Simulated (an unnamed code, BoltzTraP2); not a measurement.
**Carriers in GaP**

How do electrons and holes move in GaP? Find the band edges, their curvature and the transport coefficients against doping.

Calculated with the unnamed code; DFT LDA, scalar-relativistic, plane waves, PAW.

Most raw output is cut from this account.

### 1. The structure

Symmetry: F-43m, No. 216, cubic system. The conventional cell has a = 5.451 Å, b = 5.451 Å, c = 5.451 Å, α = 90.00°, β = 90.00°, γ = 90.00°. Ga has 4 P at 2.36 Å nearest. Nearest to P lie 4 Ga at 2.36 Å. Farther neighbours are not listed.

As a file:

```cif
data_structure
_symmetry_space_group_name_H-M 'P 1'
_symmetry_Int_Tables_number 1
_cell_length_a 3.8541
_cell_length_b 3.8541
_cell_length_c 3.8541
_cell_angle_alpha 60.000
_cell_angle_beta 60.000
_cell_angle_gamma 60.000
_cell_volume 40.48
loop_
_atom_site_label
_atom_site_type_symbol
_atom_site_fract_x
_atom_site_fract_y
_atom_site_fract_z
_atom_site_occupancy
Ga1 Ga 0.00000 0.00000 0.00000 1
P2 P 0.75000 0.75000 0.75000 1
```

### 2. A first look on a coarse mesh

A coarse mesh with broad smearing shows cheaply whether there is a gap and how far the cell is from rest. The later settings follow from it.

The input, input.yaml:

```yaml
crystal:
  lattice:
    - [0.0, 2.72525, 2.72525]
    - [2.72525, 0.0, 2.72525]
    - [2.72525, 2.72525, 0.0]
  atoms:
    - { symbol: Ga, position: [0.0, 0.0, 0.0] }
    - { symbol: P, position: [0.75, 0.75, 0.75] }
kpoints:
  mp_grid: { grid: [6, 6, 6] }
hamiltonian:
  xc: lda
scf:
  occupations: { method: gaussian, width: 0.05 }
output:
  forces: true
  stress: true
  eigenvalues: true
```

On the command line:

```
$ dft run input.yaml --threads 4 --pin off --max-ram 9216MiB --backend cpu --events-out ev --progress --plain --runs-dir out
```

Wall time 0.39 s (4 threads of Arm Neoverse V2, shared host); peak memory 0.28 GiB; 1 s of CPU time.

Numbers from this step:

```yaml
free_energy: -4433.7385 eV
pressure: -2.730 GPa
energy_per_atom: -2216.8693 eV
volume_per_atom: 20.24 Å³
vbm_k: 0, 0, 0
cbm_k: 0, -0.5, -0.5
gap_on_the_ground_state_mesh: 1.491 eV
direct_gap_on_the_ground_state_mesh: 1.606 eV
```

The cell starts stretched (-2.7 GPa), and the mesh shows a gap of 1.49 eV.

### 3. Run at the given cell

The cell keeps its given size, so that the results do not carry the functional's error in volume. Symmetry or small forces leave the ions in place.

input.yaml, the sections that differ from step 2:

```yaml
kpoints:
  mp_grid: { grid: [8, 8, 8] }
scf:
  occupations: { method: gaussian, width: 0.02 }
output:
  forces: true
  stress: true
  eigenvalues: true
  populations: true
# crystal, hamiltonian: as in step 2
```

Elapsed: 0.64 s, on 4 threads; peak memory 0.31 GiB; 2 s of CPU time.

Numbers from this step:

- free energy: -4433.7540 eV
- pressure: -2.749 GPa
- energy per atom: -2216.8770 eV
- CBM k: 0, 0.375, 0.375
- direct gap on the ground-state mesh: 1.609 eV

At this level the gap is 1.49 eV on the k-mesh of the self-consistent run, which can miss the band edges.

### 4. Band mesh and path

A mesh of 20×20×20 points at fixed density shows where the extrema lie and feeds the interpolation.

input.yaml, the sections that differ from step 3:

```yaml
kpoints:
  mp_grid: { grid: [8, 8, 8] }
  band_path:
    path:
      - [[0.0, 0.0, 0.0], [-0.5, -0.5, 0.0], [-0.375, -0.375, 0.25]]
      - [[-0.375, 0.0, 0.375], [0.0, 0.0, 0.0], [0.0, 0.0, 0.5], [-0.5, -0.25, 0.25], [-0.5, -0.5, 0.0]]
    npoints: 8
scf:
  occupations: { method: gaussian, width: 0.01 }
  n_extra_bands: 8
output:
  eigenvalues: true
  boltztrap: { nscf_kmesh: [20, 20, 20] }
checkpoint:
  read: start.run
  write: ck
  compress: false
  write_wavefunctions: false
  write_every: 100000
# crystal, hamiltonian: as in step 3
```

Elapsed: 3.1 s, on 4 threads; peak memory 0.34 GiB.

Electronic bands along the path, in eV, zero at the Fermi level of the run; v1 is the highest filled band, c1 the lowest empty one:

```
    point     v3     v2     v1    c1    c2    c3    c4
        Γ  -0.74  -0.74  -0.74  0.86  3.04  3.04  3.04
  halfway  -4.48  -2.45  -2.45  1.29  2.83  5.90  5.90
        X  -7.59  -3.45  -3.45  0.75  0.93  9.68  9.68
  halfway  -7.54  -4.03  -3.34  0.95  1.87  8.61  8.80
        U  -7.38  -4.74  -3.02  1.29  3.94  7.36  7.39
jump to K  -7.38  -4.74  -3.02  1.29  3.94  7.36  7.39
  halfway  -5.05  -3.24  -1.42  2.41  4.10  4.16  4.97
        Γ  -0.74  -0.74  -0.74  0.86  3.04  3.04  3.04
  halfway  -4.68  -1.42  -1.42  1.24  3.90  3.90  5.43
        L  -7.46  -1.88  -1.88  0.75  3.88  3.88  7.30
  halfway  -7.25  -3.99  -2.71  2.59  3.42  5.61  7.03
        W  -7.39  -4.37  -4.22  3.84  4.02  5.21  5.25
  halfway  -7.50  -3.95  -3.88  1.88  2.07  7.61  7.71
        X  -7.59  -3.45  -3.45  0.75  0.93  9.68  9.68
```

The path shows an indirect gap of 1.44 eV (valence top at Γ, conduction bottom between Γ and X). The least direct gap is 1.61 eV.

### 5. Locating the extrema

An extremum need not lie on a mesh point. Small steps around each candidate give slope and curvature, and a Newton step moves towards the true extremum.

input.yaml, the sections that differ from step 4:

```yaml
kpoints:
  mp_grid: { grid: [8, 8, 8] }
output:
  eigenvalues: true
  eigenstates:
    kpoints:
      - [0.0, 0.45, 0.45]
      - [0.0, 0.471650635, 0.471650635]
      - [0.021650635, 0.45, 0.471650635]
      - [0.021650635, 0.471650635, 0.45]
      - [0.015309311, 0.465309311, 0.480618622]
      - [-0.015309311, 0.465309311, 0.45]
      - [0.015309311, 0.480618622, 0.465309311]
      - [-0.015309311, 0.45, 0.465309311]
      - [0.030618622, 0.465309311, 0.465309311]
      - [0.0, 0.434690689, 0.465309311]
      - [0.0, 0.428349365, 0.428349365]
      - [-0.021650635, 0.45, 0.428349365]
      - [-0.021650635, 0.428349365, 0.45]
      - [-0.015309311, 0.434690689, 0.419381378]
      - [0.015309311, 0.434690689, 0.45]
      - [-0.015309311, 0.419381378, 0.434690689]
      - [0.015309311, 0.45, 0.434690689]
      - [-0.030618622, 0.434690689, 0.434690689]
      - [0.0, 0.465309311, 0.434690689]
# crystal, hamiltonian, scf, checkpoint: as in step 4
```

Elapsed: 0.8 s, on 4 threads; peak memory 0.3 GiB.

### 6. Locating the extrema

input.yaml, the sections that differ from step 5:

```yaml
output:
  eigenvalues: true
  eigenstates:
    kpoints:
      - [0.0, 0.425841517, 0.425841517]
      - [0.0, 0.433058395, 0.433058395]
      - [0.007216878, 0.425841517, 0.433058395]
      - [0.007216878, 0.433058395, 0.425841517]
      - [0.005103104, 0.430944621, 0.436047724]
      - [-0.005103104, 0.430944621, 0.425841517]
      - [0.005103104, 0.436047724, 0.430944621]
      - [-0.005103104, 0.425841517, 0.430944621]
      - [0.010206207, 0.430944621, 0.430944621]
      - [0.0, 0.420738413, 0.430944621]
      - [0.0, 0.418624639, 0.418624639]
      - [-0.007216878, 0.425841517, 0.418624639]
      - [-0.007216878, 0.418624639, 0.425841517]
      - [-0.005103104, 0.420738413, 0.41563531]
      - [0.005103104, 0.420738413, 0.425841517]
      - [-0.005103104, 0.41563531, 0.420738413]
      - [0.005103104, 0.425841517, 0.420738413]
      - [-0.010206207, 0.420738413, 0.420738413]
      - [0.0, 0.430944621, 0.420738413]
# crystal, kpoints, hamiltonian, scf, checkpoint: as in step 5
```

Wall time 0.8 s (4 threads); peak memory 0.3 GiB; 2.6 s of CPU time.

### 7. Curvature at the band edges

The curvature is taken from levels at small steps around each extremum, in 13 directions and at two step lengths.

input.yaml, the sections that differ from step 6:

```yaml
output:
  eigenvalues: true
  eigenstates:
    kpoints:
      - [0.0, 0.42656266, 0.42656266]
      - [0.0, 0.430032556, 0.430032556]
      - [0.003469896, 0.42656266, 0.430032556]
      - [0.003469896, 0.430032556, 0.42656266]
      - [0.002453587, 0.429016247, 0.431469834]
      - [-0.002453587, 0.429016247, 0.42656266]
      - [0.002453587, 0.431469834, 0.429016247]
      - [-0.002453587, 0.42656266, 0.429016247]
      [... 204 more points cut here ...]
# crystal, kpoints, hamiltonian, scf, checkpoint: as in step 6
```

The job ended after 2.5 s (4 threads; peak memory 0.32 GiB).

This step gave:

```yaml
gap: 1.438 eV
least_direct_gap_at_the_extrema: 1.609 eV
```

Principal masses from central differences at 0.008 and 0.03 1/Å; none where several bands meet, where no mass tensor could be fitted or where the gap at the point is too small for a parabola. Band extrema:

```
      band     point  k1      k2      k3  valleys in the zone  degeneracy  E - E_VBM (eV)  direct gap there (eV)  m1 (m_e)  m2 (m_e)  m3 (m_e)  DOS mass of one valley (m_e)  conductivity mass (m_e)  non-parabolicity (1/eV)
conduction  Γ-X 0.85   0  0.4266  0.4266                    6           1           1.438                  4.056     0.224     0.224      1.06                         0.376                    0.304                        -
conduction         L   0       0    -0.5                    4           1             1.5                   2.63     0.129     0.129       1.8                          0.31                    0.186                        -
conduction         Γ   0       0       0                    1           1           1.609                  1.609     0.103     0.103     0.103                         0.103                    0.103                    0.088
   valence         Γ   0       0       0                    1           3               0                  1.609         -         -         -                             -                        -                        -
```

Cartesian directions of the cell. Directional masses, by row:

```
      band     point  branch from the edge  offset from the edge (eV)  m along 100 (m_e)  m along 010 (m_e)  m along 001 (m_e)  m along 110 (m_e)  m along 101 (m_e)  m along 011 (m_e)  m along 111 (m_e)
conduction  Γ-X 0.85                     1                          0               1.06              0.224              0.224              0.369              0.369              0.224              0.304
conduction         L                     1                          0              0.186              0.186              0.186              0.338              0.129              0.129              0.144
conduction         Γ                     1                          0              0.103              0.103              0.103              0.103              0.103              0.103              0.104
   valence         Γ                     1                          0              0.316              0.316              0.316               2.38               2.38               2.38              0.848
   valence         Γ                     2                          0              0.316              0.316              0.316              0.328              0.328              0.328              0.848
   valence         Γ                     3                          0             0.0933             0.0933             0.0933             0.0752             0.0752             0.0752             0.0716
```

Band alignment, in eV, zero at the valence-band maximum:

```
                     energy (eV)
conduction Γ-X 0.85         1.44
       conduction L         1.50
       conduction Γ         1.61
          valence Γ         0.00
          valence Γ         0.00
          valence Γ         0.00
```

The refined gap is 1.438 eV, 52 meV under the value on the ground-state mesh, which misses an extremum. The valence top is threefold here, which spin–orbit coupling would split.

(Continued in part 2 of 3.)

[Launcher and loader lines and one remark on files are left out of these logs.]

[Logs are printed without paths, hosts, clocks, repeated set-up lines and the standing remarks that a program may print on its own settings, such as how far it seeks lower states.]

[Hosts, paths, dates, database ids (printed as entryN), source tags and the programs' standing remarks are cut or masked in the printed files.]
